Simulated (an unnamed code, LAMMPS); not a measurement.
## Glassy 84SiO2-16BaO (mol %) (71 atoms): a reference run and its variants

Density of this cell: 2.74 g/cm³. The cell holds 71 atoms: 21 Si, 4 Ba and 46 O. Its edges and angles: a = 10.441 Å, b = 10.441 Å, c = 10.441 Å, α = 90.0°, β = 90.0°, γ = 90.0°. 71 atoms (21 Si, 4 Ba, 46 O) placed at random at 2.83 g/cm³, melted at 4000 K for 10 ps at fixed volume with the Morse and Coulomb pair potential with partial charges (Pedone, Malavasi, Menziani, Cormack and Segre, J. Phys. Chem. B 110, 11780 (2006)). Quenched from 4000 K to 300 K at 200 K/ps and fixed volume, held 10 ps at zero pressure, then minimised at fixed cell.

Geometry: as built.

Reference run: Kohn-Sham DFT, PBE, PAW (set soft_2), plane waves (unnamed code), cutoff 420 eV, Γ point, fermi-dirac smearing of 0.025 eV.

| Quantity | Value |
| --- | --- |
| r.m.s. force component | 1.032 eV/Å |
| pressure | 4.129 GPa |
| gap (highest filled to lowest empty level) | 2.913 eV |
| SCF cycles | 9 |
| time | 18 s on 4 threads of Arm Neoverse V1, shared host |

**Question.** The same geometry is run again with each of these changes. How far do the results move, and how long does each run take?
- functional HSE06
- functional r2SCAN (500 eV)
- functional LDA
- functional PBE0
- functional PBEsol
- functional B3LYP

Differences are against the plane-wave reference (Kohn-Sham DFT, PBE, PAW (set soft_2), plane waves), whose r.m.s. force component is 1.03 eV/Å. Times are for 4 threads of Arm Neoverse V1, shared host. The reference's time includes grids, which some other runs skip.

| run | Δ force, r.m.s. (meV/Å) | share of r.m.s. force (%) | Δ pressure (GPa) | Δ gap (eV) | cycles | time | host memory (GiB) |
| --- | --- | --- | --- | --- | --- | --- | --- |
| reference | - | - | - | - | 9 | 18 s | 1.2 |
| functional HSE06 | 181 | 17.5 | -3.90 | 1.46 | 15 | 3.9 min | 2.9 |
| functional r2SCAN (500 eV) | 152 | 14.7 | -3.86 | 0.487 | 10 | 48 s | 2.9 |
| functional LDA | 189 | 18.3 | -5.81 | -0.141 | 10 | 17 s | 1.1 |
| functional PBE0 | 184 | 17.9 | -3.98 | 2.23 | 16 | 3.8 min | 2.9 |
| functional PBEsol | 64.0 | 6.20 | -2.33 | 0.041 | 10 | 16 s | 1.2 |
| functional B3LYP | 172 | 16.6 | -2.51 | 1.75 | 17 | 3.8 min | 2.9 |

Among the changes of functional, dispersion, potentials or spin set against this reference, functional LDA moves the forces most, by 189 meV/Å r.m.s. (18 %). The gap changes by +1.46 eV with HSE06. 

[Hosts, paths, dates, database ids (printed as entryN), source tags and the programs' standing remarks are cut or masked in the printed files.]
